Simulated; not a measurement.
# Screening in CuI (Marshite), part 2 of 2

Wanted: ε∞ of CuI (Marshite) from perturbation theory, a sum over states and the RPA step of G0W0, with cost.

Linear response on PBE, plane waves, PAW. Known limits of the many-body steps: not at the basis limit; d shell near the gap, gap tends to lie low; no spin-orbit coupling.

So far. Step 2 (Response to a homogeneous field): One over ε∞ averages 0.16, under the quarter of exact exchange in PBE0, which by this rule of thumb may open the gap too far. Step 3 (Independent-particle spectrum): The sum gives ε∞ = 6.80 without local fields.

The database entry behind the starting cell differs from later determinations by our own check (about 0.15 % long (mineral sample)), so it need not match the best structure at ambient conditions.

In doubt: one-shot GW on d or f shells is unsure (step 4), so the values of those runs are not to be relied on.

### Step 3. Independent-particle spectrum (continued)

Level of this step: independent-particle optics on PBE, plane waves, PAW.

Independent particles, no local fields, Gaussian width 0.2 eV. Loss function, xx=yy=zz against photon energy; read off at these points:

photon energy (eV), loss function, xx=yy=zz and a bar:
```
     0.50       0.00 
     1.00       0.00 
     1.50       0.02 
     2.00       0.02 
     2.50       0.02 
     3.00       0.06 #
     3.50       0.06 #
     4.00       0.04 #
     4.50       0.09 ##
     5.00       0.13 ##
     5.50       0.07 #
     6.00       0.09 #
     6.50       0.10 ##
     7.00       0.09 #
     7.50       0.14 ##
     8.00       0.25 ####
     8.50       0.25 ####
     9.00       0.23 ####
     9.50       0.21 ###
    10.00       0.24 ####
    10.50       0.33 #####
    11.00       0.48 ########
    11.50       0.65 ###########
    12.00       0.71 ############
    12.50       0.82 #############
    13.00       0.85 ##############
    13.50       1.08 ##################
    14.00       1.12 ##################
    14.50       1.15 ###################
    15.00       1.27 #####################
    15.50       1.48 ########################
    16.00       1.53 #########################
    16.50       1.50 #########################
    16.80       1.59 ##########################
    17.00       1.52 #########################
    17.50       1.51 #########################
    17.90       1.83 ##############################
    18.00       1.82 ##############################
    18.50       1.79 #############################
    19.00       1.79 #############################
    19.50       1.76 #############################
    20.00       1.73 ############################
    20.50       1.48 ########################
    21.00       1.30 #####################
    21.50       1.09 ##################
    22.00       1.09 ##################
    22.50       0.97 ################
    23.00       0.72 ############
    23.50       0.68 ###########
    24.00       0.59 ##########
    24.50       0.46 ########
    25.00       0.44 #######
```

### Step 4. RPA screening from the G0W0 run

Now the one-shot GW correction: screening in the RPA, then the self-energy of the levels asked for.

This step: G0W0 on PBE, plane waves, PAW.

Input file input.yaml:

```yaml
crystal:
  lattice:
    - [0.0, 3.0315, 3.0315]
    - [3.0315, 0.0, 3.0315]
    - [3.0315, 3.0315, 0.0]
  atoms:
    - { symbol: Cu, position: [0.25, 0.25, 0.25] }
    - { symbol: I, position: [0.0, 0.0, 0.0] }
kpoints:
  mp_grid: { grid: [4, 4, 4] }
hamiltonian:
  xc: pbe
scf:
  occupations: { method: fixed }
gw:
  n_empty_bands: 357
  ecut_chi: 200.0
  qp_bands: [v2, c2]
  qp_kpoints: band_edges
  screening: { model: contour_deformation }
```

Launch:

```console
dft run input.yaml --threads 3 --pin off --max-ram 92160MiB --backend cuda --events-out ev --progress --plain --runs-dir out --devices 1 --max-vram 13GiB  # rebuilt from the run's record
```

Numbers of over 12 decimals in the logs are rounded to 6 here.

Log:

```text
GPUs: using 1 of 1 available (devices: 1).
[...]
GPU FFT provider: cuFFT
GPU libraries: cuBLAS 13.8.2, cuFFT 12.4.0, cuSOLVER 12.3.4
Crystal: 2 atoms, lattice volume = 55.719 Å³
Basis set: ecut = 420 eV, 1067 PW (Γ)
Bands: 22, of which v1, the nominal top of the filled ones, is band 18 counted from 1 (17 counted from 0)
Symmetry: 24 space group operations
[...]
k-points: 8 of 64 (time reversal used)
[...]
1    20     13.5934    -7.1787    -4.4124   -11.7666  0.7459    13.7702    13.7689  root
[...]
6    17      6.6693   -41.6485     8.0788   -32.9531  0.6483     6.0274     6.0528  root
     6    18      6.6693   -41.6485     8.0788   -32.9531  0.6483     6.0274     6.0528  root
     6    19     10.8735    -9.4132    -3.1956   -12.6009  0.7683    10.8656    10.8656  root
     6    20     11.0618   -10.8944    -3.5400   -14.6263  0.7585    11.2550    11.2536  root
[key lines of the parts left out:]
SCF converged after 6 iterations
Free energy (F): -14138.331692 eV
Fermi energy:    8.168152 eV
```

It took 9 s on 1 × NVIDIA H100 80GB HBM3 (shared by 6 runs) with 3 threads of AMD EPYC 7R13 (Zen 3), shared host; peak memory 1.3 GiB.

Numbers from this step:

- bands summed: 375
- RPA ε∞ on this mesh (eigenvalues): 9.400, 9.400, 9.400
- plane waves in the screening matrix: 339
- G0W0 gap on the mesh: 1.872 eV
- k of the valence top: 0, 0, 0
- k of the conduction bottom: 0, 0, 0
- starting gap on the mesh: 1.118 eV
- least direct G0W0 gap on the computed points: 1.872 eV

The gap on the mesh goes from 1.12 eV to 1.87 eV, a correction of +0.75 eV. Between the two edge states, bare exchange in place of the xc potential would open the gap by 10.53 eV, and correlation takes back 9.77 eV.

Mean over the mesh in bins of 0.25 1/Å. The static inverse dielectric function, diagonal by length of q+G:

length of q+G (Å⁻¹), static inverse dielectric function, diagonal and a bar from the least value:
```
     0.48      0.244 
     0.82      0.326 ###
     0.96      0.381 ######
     1.24      0.448 ########
     1.53      0.530 ############
     1.77      0.595 ##############
     2.00      0.651 ################
     2.28      0.710 ###################
     2.53      0.754 #####################
     2.75      0.786 ######################
     3.01      0.821 #######################
     3.25      0.847 ########################
     3.48      0.871 #########################
     3.74      0.893 ##########################
     4.01      0.912 ###########################
     4.25      0.927 ###########################
     4.50      0.938 ############################
     4.74      0.948 ############################
     4.98      0.956 #############################
     5.24      0.963 #############################
     5.51      0.969 #############################
     5.74      0.973 #############################
     5.99      0.977 #############################
     6.25      0.981 ##############################
     6.50      0.983 ##############################
     6.75      0.986 ##############################
     7.02      0.988 ##############################
     7.21      0.990 ##############################
```

### Step 5. The values together

Times are wall times on 1 × NVIDIA H100 80GB HBM3 (shared by 6 runs) with 3 threads of AMD EPYC 7R13 (Zen 3), shared host, good to a factor of about two.

```
                                          method                            mesh  ε∞, low  middle  high  mean   time
perturbation theory (local fields and xc kernel)  6×6×6 (response on 216 points)     6.38    6.38  6.38  6.38   18 s
               sum over states (no local fields)                           6×6×6     6.80    6.80  6.80  6.80  8.1 s
           RPA with local fields, on the GW mesh                           4×4×4     9.40    9.40  9.40  9.40    9 s
```

### Step 6. What came out

| Item | Value |
| --- | --- |
| perturbation theory (local fields and xc kernel) | 6.38, 6.38, 6.38 |
| sum over states (no local fields) | 6.80, 6.80, 6.80 |
| RPA with local fields, on the GW mesh | 9.40, 9.40, 9.40 |

What this shows: Mean Born effective charge: Cu1 1.10, I2 -1.10 e. Distinct peaks of the ε₂, xx=yy=zz stand at 4.4, 6.0 and 6.9 eV; the one at 6.9 eV is strongest. The loss function, xx=yy=zz has its highest peak at 17.9 eV. The sum without local fields gives 6.80 in the mean against 6.38 by perturbation theory; local fields lower ε∞ and the xc kernel gives part of it back, though the sum also carries the error of its own mesh. The RPA values on the 4×4×4 mesh average 1.47 times those of perturbation theory (means 9.40 and 6.38). Without the xc kernel RPA should lie a little lower; it lies higher here. Perturbation theory sums its response on a denser mesh of its own, so the coarser sum of the GW run is the likely cause. PBE usually puts the gap too low, which tends to raise ε∞. Ions are clamped, so the lattice part of the static constant is not in these numbers.

[Paths, hosts, dates, memory and timing lines, banners, echoed tables and standing remarks are left out of the program output.]

[Logs are printed without paths, hosts, clocks, repeated set-up lines and the standing remarks that a program may print on its own settings, such as how far it seeks lower states.]

[Runs of the session that timed out or met a known fault of the program may be left out.]

[Cells called generated may have been cut or substituted from an entry of the Crystallography Open Database or the Materials Project.]

[Hosts, paths, dates, database ids (printed as entryN), source tags and the programs' standing remarks are cut or masked in the printed files.]
